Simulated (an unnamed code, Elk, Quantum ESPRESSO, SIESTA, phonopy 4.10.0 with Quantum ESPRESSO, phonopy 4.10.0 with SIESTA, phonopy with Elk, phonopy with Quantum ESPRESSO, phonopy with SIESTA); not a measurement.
# GaSb (F-43m): modes at Γ in several programs

Wanted: relaxed cell and Γ modes of GaSb (F-43m), from more than one program.

Main program and level: Quantum ESPRESSO 7.5; DFT LDA, scalar-relativistic, plane waves, JTH PAW pseudopotentials (first level).

Most raw output is cut from this account.

The database entry behind the starting cell differs from later determinations by our own check (about 0.4 % long), so it need not match the best structure at ambient conditions.

### Step 1. The structure

It takes space group F-43m (No. 216, cubic). The conventional cell has a = 6.118 Å, b = 6.118 Å, c = 6.118 Å, α = 90.00°, β = 90.00°, γ = 90.00°. Nearest to Ga lie 4 Sb at 2.65 Å. Nearest to Sb lie 4 Ga at 2.65 Å. Farther neighbours are not listed.

Coordinates:

```cif
data_structure
_symmetry_space_group_name_H-M 'P 1'
_symmetry_Int_Tables_number 1
_cell_length_a 4.3261
_cell_length_b 4.3261
_cell_length_c 4.3261
_cell_angle_alpha 60.000
_cell_angle_beta 60.000
_cell_angle_gamma 60.000
_cell_volume 57.25
loop_
_atom_site_label
_atom_site_type_symbol
_atom_site_fract_x
_atom_site_fract_y
_atom_site_fract_z
_atom_site_occupancy
Ga1 Ga 0.00000 0.00000 0.00000 1
Sb2 Sb 0.25000 0.25000 0.25000 1
```

### Step 2. A probe with smearing

A cheap run with smearing and empty bands tells whether the crystal has a gap, which sets the smearing width and the k meshes later on.

This step: DFT LDA, scalar-relativistic, plane waves, PAW; PAW set soft_1 (unnamed code).

Input file input.yaml:

```yaml
crystal:
  lattice:
    - [0.0, 3.059, 3.059]
    - [3.059, 0.0, 3.059]
    - [3.059, 3.059, 0.0]
  atoms:
    - { symbol: Ga, position: [0.0, 0.0, 0.0] }
    - { symbol: Sb, position: [0.25, 0.25, 0.25] }
kpoints:
  mp_grid: { grid: [6, 6, 6] }
hamiltonian:
  xc: lda
  pseudopotentials: { kind: paw, paw: { folder: soft_1 }, xc_functional: pbe }
scf:
  occupations: { method: gaussian, width: 0.1 }
output:
  forces: true
  stress: true
  eigenvalues: true
```

On the command line:

```bash
$ dft run input.yaml --threads 2 --pin off --max-ram 5120MiB --backend cpu --events-out ev --progress --plain --runs-dir out
```

The job ended after 2.1 s (2 threads of Intel Xeon at 2.60GHz (Ice Lake), shared host; peak memory 0.36 GiB).

Worked out from the results:

| Property | Result |
| --- | --- |
| pressure | -1.642 GPa |
| volume per atom | 28.62 Å³ |
| gap on the k-mesh | 0 eV |

No gap opens on this mesh, so smearing is kept; the start stands at -1.6 GPa.

### Step 3. The level's own cell, Quantum ESPRESSO LDA

A level has its own equilibrium cell, which is sought here; levels that aren't relaxed below take the first one's cell. Plane waves with JTH PAW potentials: the basis doesn't move with the atoms and converges with the cutoff.

This step: DFT LDA, scalar-relativistic, plane waves, JTH PAW pseudopotentials (Quantum ESPRESSO 7.5).

Input file relax.py:

```python
import os
import numpy as np
from ase.io import read, write
from ase.calculators.espresso import Espresso, EspressoProfile
from ase.constraints import FixSymmetry
from ase.optimize import BFGS
from ase.filters import FrechetCellFilter

def calculator(label):
    return Espresso(profile=EspressoProfile(command='mpirun -n 2 pw.x -nk 2', pseudo_dir=os.path.abspath('pseudo')), directory=label,
                    pseudopotentials={'Ga': 'Ga.upf', 'Sb': 'Sb.upf'}, kpts=(12, 12, 12),
                    input_data=dict(ecutwfc=68.0, ecutrho=340.0, occupations='smearing', smearing='fd', degauss=0.00735, conv_thr=1e-10,
                                    mixing_beta=0.7, electron_maxstep=200, tprnfor=True, tstress=True))

atoms = read('POSCAR')
atoms.set_constraint(FixSymmetry(atoms, symprec=1e-3))
atoms.calc = calculator('relax')
opt = BFGS(FrechetCellFilter(atoms), trajectory='relax.traj')
if not opt.run(fmax=0.002, steps=80):
    raise RuntimeError('relaxation not converged')
print('cell', atoms.cell.cellpar().round(4), 'volume per atom', round(atoms.get_volume() / len(atoms), 4))
```

Input file POSCAR:

```
Ga Sb
 1.0000000000000000
     0.0000000000000000    3.0590000000000002    3.0590000000000002
     3.0590000000000002    0.0000000000000000    3.0590000000000002
     3.0590000000000002    3.0590000000000002    0.0000000000000000
 Ga  Sb 
   1   1
Direct
  0.0000000000000000  0.0000000000000000 -0.0000000000000000
  0.2500000000000001  0.2500000000000001  0.2499999999999999
```

On the command line:

```bash
$ python relax.py
```

The steps of the relaxation:

```
step  energy less that of the first step (eV)  volume (Å³)
   1                                   0.0000        57.25
   2                                  -0.0039        56.86
   3                                  -0.0110        55.19
   4                                  -0.0110        55.27
```

```
conventional cell, symmetrised  before  after  change
                         a (Å)   6.118  6.047  -1.2 %
                         b (Å)   6.118  6.047  -1.2 %
                         c (Å)   6.118  6.047  -1.2 %
              volume (Å³/atom)   28.62  27.64  -3.5 %
```

The relaxed structure:

```xyz
2
Lattice="0.0000 3.0234 3.0234 3.0234 0.0000 3.0234 3.0234 3.0234 0.0000" Properties=species:S:1:pos:R:3 pbc="T T T"
Ga    0.0000    0.0000    0.0000
Sb    1.5117    1.5117    1.5117
```

Numbers from this step:

| Quantity | Value |
| --- | --- |
| volume per atom | 27.64 Å³ |

The cutoff is raised for this step, since the stress converges more slowly than the forces and a low one would shrink the cell.

### Step 4. Displaced cells, Quantum ESPRESSO LDA (own cell)

At the zone centre all cells move alike, so single atoms of the unit cell are moved, by 0.02 Å along the few directions that symmetry leaves unlike.

Input file forces.py:

```python
import os
import numpy as np
from ase.io import read, write
from ase.calculators.espresso import Espresso, EspressoProfile
from glob import glob

def calculator(label):
    return Espresso(profile=EspressoProfile(command='mpirun -n 2 pw.x -nk 2', pseudo_dir=os.path.abspath('pseudo')), directory=label,
                    pseudopotentials={'Ga': 'Ga.upf', 'Sb': 'Sb.upf'}, kpts=(12, 12, 12),
                    input_data=dict(ecutwfc=50.0, ecutrho=250.0, occupations='smearing', smearing='fd', degauss=0.00735, conv_thr=1e-10,
                                    mixing_beta=0.7, electron_maxstep=200, tprnfor=True, tstress=False))

forces = []
for name in sorted(glob('POSCAR-*')):
    atoms = read(name, format='vasp')
    atoms.calc = calculator(name.replace('POSCAR', 'disp'))
    forces.append(atoms.get_forces())
    print(name, 'energy', round(atoms.get_potential_energy(), 6), 'eV  largest force', round(float(abs(forces[-1]).max()), 5), 'eV/A', flush=True)
np.save('forces.npy', np.array(forces))
```

Input file POSCAR:

```
Ga Sb
 1.0000000000000000
     0.0000000000000000    3.0233943000000023    3.0233943000000005
     3.0233943000000010    0.0000000000000000    3.0233943000000001
     3.0233943000000010    3.0233943000000019    0.0000000000000000
 Ga  Sb 
   1   1
Direct
  0.0000000000000000  0.0000000000000000 -0.0000000000000000
  0.2500000000000001  0.2500000000000001  0.2500000000000000
```

Input file displace.py:

```python
import phonopy
from phonopy.interface.calculator import read_crystal_structure, write_supercells_with_displacements

cell, info = read_crystal_structure('POSCAR', interface_mode='vasp')
ph = phonopy.Phonopy(cell, supercell_matrix=[1, 1, 1], primitive_matrix='P')
ph.generate_displacements(distance=0.02)
write_supercells_with_displacements('vasp', ph.supercell, ph.supercells_with_displacements)
ph.save('phonopy_disp.yaml')
print(len(ph.supercells_with_displacements), 'displaced supercells of', len(ph.supercell), 'atoms')
```

On the command line:

```bash
$ python displace.py
$ python forces.py
```

The largest force component is 0.12 eV/Å. The forces are taken at 50 Ry, well under the cutoff of the relaxation, so they carry a larger basis error.

### Step 5. Force constants by phonopy, Quantum ESPRESSO LDA (own cell)

Forces over shifts give the constants, symmetry fills in the rest, and the drift of the forces is removed so that the acoustic modes vanish at Γ.

Input file phonons.py:

```python
import numpy as np
import phonopy

ph = phonopy.load('phonopy_disp.yaml', produce_fc=False, is_nac=False)
f = np.load('forces.npy')
ph.forces = f - f.mean(axis=1, keepdims=True)
ph.produce_force_constants()
ph.symmetrize_force_constants()
ph.run_qpoints([[0, 0, 0]])
print('THz', np.round(ph.qpoints.frequencies[0], 3))
ph.set_irreps([0, 0, 0], degeneracy_tolerance=0.05)
ph.show_irreps()
```

On the command line:

```bash
$ python phonons.py
```

Worked out from the results:

```yaml
highest_optical_zone_centre_mode_no_lo_to_term: 224.4 cm⁻¹
lowest_optical_zone_centre_mode: 224.4 cm⁻¹
```

No LO-TO term; unit eigenvectors of the mass-weighted matrix. The modes at Γ (shares of kinetic energy by element, %):

```
mode  frequency (cm⁻¹)  symmetry  Ga %  Sb %
   1               0.0        T2    36    64
   2               0.0        T2    36    64
   3               0.0        T2    36    64
   4             224.4        T2    64    36
   5             224.4        T2    64    36
   6             224.4        T2    64    36
```

Displacements in mode 5 (224.4 cm⁻¹), the largest set to 1:
```
Ga1  1.00  0.00  0.00
Sb2 -0.57  0.00  0.00
```

The lowest optical mode at Γ lies at 224 cm⁻¹.

### Step 6. Relaxing the cell, SIESTA LDA SZP

A level has its own equilibrium cell, which is sought here; levels that aren't relaxed below take the first one's cell. Strictly confined atomic orbitals (SZP) keep the basis small; forces then carry an error of the basis and a ripple from the real-space grid.

This step: DFT LDA, numerical atomic orbitals (SZP), PseudoDojo norm-conserving pseudopotentials converted to PSML (SIESTA 5.4.2).

Input file relax.py:

```python
import os
import numpy as np
from ase.io import read, write
from ase.units import Rydberg
from ase.calculators.siesta import Siesta
from ase.calculators.siesta.parameters import Species
from ase.constraints import FixSymmetry
from ase.optimize import BFGS
from ase.filters import FrechetCellFilter

def calculator(label):
    return Siesta(label='siesta', directory=label, command='mpirun -n 2 siesta < PREFIX.fdf > PREFIX.out', xc='PW92', basis_set='SZP',
                  energy_shift=0.02 * Rydberg, mesh_cutoff=800 * Rydberg, spin='non-polarized', pseudo_path=os.path.abspath('pseudo'), symlink_pseudos=True,
                  species=[Species(symbol=e, basis_set='SZP', pseudopotential=e + '.psml') for e in ['Ga', 'Sb']],
                  fdf_arguments={'kgrid.MonkhorstPack': ['12 0 0 0.0', '0 12 0 0.0', '0 0 12 0.0'], 'SCF.DM.Tolerance': 1e-6, 'MaxSCFIterations': 200, 'SCF.MustConverge': True,
                                 'ElectronicTemperature': '0.1 eV', 'SCF.Mixer.Weight': 0.2, 'SCF.Mixer.History': 8, 'Diag.ParallelOverK': True,
                                 'Grid.CellSampling': ['0.5 0.5 0.0', '0.5 0.0 0.5', '0.0 0.5 0.5']})

atoms = read('POSCAR')
atoms.set_constraint(FixSymmetry(atoms, symprec=1e-3))
atoms.calc = calculator('relax')
opt = BFGS(FrechetCellFilter(atoms), trajectory='relax.traj')
if not opt.run(fmax=0.002, steps=80):
    raise RuntimeError('relaxation not converged')
print('cell', atoms.cell.cellpar().round(4), 'volume per atom', round(atoms.get_volume() / len(atoms), 4))
```

POSCAR is that of step 4.

On the command line:

```bash
$ python relax.py
```

Relaxation path:

```
step  energy less that of the first step (eV)  largest force (eV/Å)  volume (Å³)
   1                                   0.0000                0.0007        55.27
   2                                  -0.0038                0.0005        55.65
   3                                  -0.0103                0.0005        57.10
   4                                  -0.0103                0.0005        57.11
```

```
conventional cell, symmetrised  before  after  change
                         a (Å)   6.047  6.113  +1.1 %
                         b (Å)   6.047  6.113  +1.1 %
                         c (Å)   6.047  6.113  +1.1 %
              volume (Å³/atom)   27.64  28.56  +3.3 %
```

Final coordinates:

```xyz
2
Lattice="0.0000 3.0566 3.0566 3.0566 0.0000 3.0566 3.0566 3.0566 0.0000" Properties=species:S:1:pos:R:3 pbc="T T T"
Ga    0.0000    0.0000    0.0000
Sb    1.5283    1.5283    1.5283
```

Worked out from the results:

```yaml
volume_per_atom: 28.56 Å³
```

Its volume is 3.3 % above that of the first level.

### Step 7. Forces on displaced atoms, SIESTA LDA SZP (own cell)

Input file forces.py:

```python
import os
import numpy as np
from ase.io import read, write
from ase.units import Rydberg
from ase.calculators.siesta import Siesta
from ase.calculators.siesta.parameters import Species
from glob import glob

def calculator(label):
    return Siesta(label='siesta', directory=label, command='mpirun -n 2 siesta < PREFIX.fdf > PREFIX.out', xc='PW92', basis_set='SZP',
                  energy_shift=0.02 * Rydberg, mesh_cutoff=800 * Rydberg, spin='non-polarized', pseudo_path=os.path.abspath('pseudo'), symlink_pseudos=True,
                  species=[Species(symbol=e, basis_set='SZP', pseudopotential=e + '.psml') for e in ['Ga', 'Sb']],
                  fdf_arguments={'kgrid.MonkhorstPack': ['12 0 0 0.0', '0 12 0 0.0', '0 0 12 0.0'], 'SCF.DM.Tolerance': 1e-6, 'MaxSCFIterations': 200, 'SCF.MustConverge': True,
                                 'ElectronicTemperature': '0.1 eV', 'SCF.Mixer.Weight': 0.2, 'SCF.Mixer.History': 8, 'Diag.ParallelOverK': True,
                                 'Grid.CellSampling': ['0.5 0.5 0.0', '0.5 0.0 0.5', '0.0 0.5 0.5']})

forces = []
for name in sorted(glob('POSCAR-*')):
    atoms = read(name, format='vasp')
    atoms.calc = calculator(name.replace('POSCAR', 'disp'))
    forces.append(atoms.get_forces())
    print(name, 'energy', round(atoms.get_potential_energy(), 6), 'eV  largest force', round(float(abs(forces[-1]).max()), 5), 'eV/A', flush=True)
np.save('forces.npy', np.array(forces))
```

Input file POSCAR:

```
Ga Sb
 1.0000000000000000
     0.0000000000000000    3.0565810999999998    3.0565810999999994
     3.0565810999999989    0.0000000000000000    3.0565810999999994
     3.0565810999999989    3.0565810999999998    0.0000000000000000
 Ga  Sb 
   1   1
Direct
  0.0000000000000000  0.0000000000000000  0.0000000000000000
  0.2500000000000001  0.2500000000000000  0.2500000000000000
```

displace.py is that of step 4.

On the command line:

```bash
$ python displace.py
$ python forces.py
```

Hardware: 2 MPI ranks.

Numbers from this step:

```yaml
net_force_left_over_by_displaced_cell: 1.60e-4, 5.70e-4 eV/Å
```

The largest force component is 0.14 eV/Å.

### Step 8. Force constants by phonopy, SIESTA LDA SZP (own cell)

phonons.py is that of step 5.

On the command line:

```bash
$ python phonons.py
```

Numbers from this step:

```yaml
highest_optical_zone_centre_mode_no_lo_to_term: 243.3 cm⁻¹
lowest_optical_zone_centre_mode: 243.3 cm⁻¹
```

No LO-TO term; unit eigenvectors of the mass-weighted matrix. Modes at Γ, with each element's share of the kinetic energy:

```
mode  frequency (cm⁻¹)  symmetry  Ga %  Sb %
   1               0.0        T2    36    64
   2               0.0        T2    36    64
   3               0.0        T2    36    64
   4             243.3        T2    64    36
   5             243.3        T2    64    36
   6             243.3        T2    64    36
```

The highest optical mode goes from 224 cm⁻¹ in the first level to 243 cm⁻¹, in a cell 3.3 % larger.

### Step 9. Side by side: Quantum ESPRESSO LDA JTH PAW 50 (own cell) and SIESTA LDA SZP (own cell)

Both runs label their modes, so like is set beside like.

Numbers from this step:

```
root-mean-square difference : 18.86 cm⁻¹
largest difference          : 18.86 cm⁻¹
```

Optical modes, paired by symmetry label. Frequencies side by side, by row:

```
q (reciprocal lattice)  mode  Quantum ESPRESSO LDA JTH PAW 50 (own cell) (cm⁻¹)  SIESTA LDA SZP (own cell) (cm⁻¹)
                 0 0 0     4                                              224.4                             243.3
                 0 0 0     5                                              224.4                             243.3
                 0 0 0     6                                              224.4                             243.3
```

The largest difference on the solved modes is 18.9 cm⁻¹, 8.4 % of the first level's highest frequency, on a mode that goes from 224 to 243 cm⁻¹. With one functional a miss of this size is no scatter between programs: it points to the atomic-orbital basis or the pseudopotentials of the second run.

[end of part 1 of 2]

[Host names and launcher messages were left out of these logs when they were recorded.]

[Logs are printed without paths, hosts, clocks, repeated set-up lines and the standing remarks that a program may print on its own settings, such as how far it seeks lower states.]

[Hosts, paths, dates, database ids (printed as entryN), source tags and the programs' standing remarks are cut or masked in the printed files.]
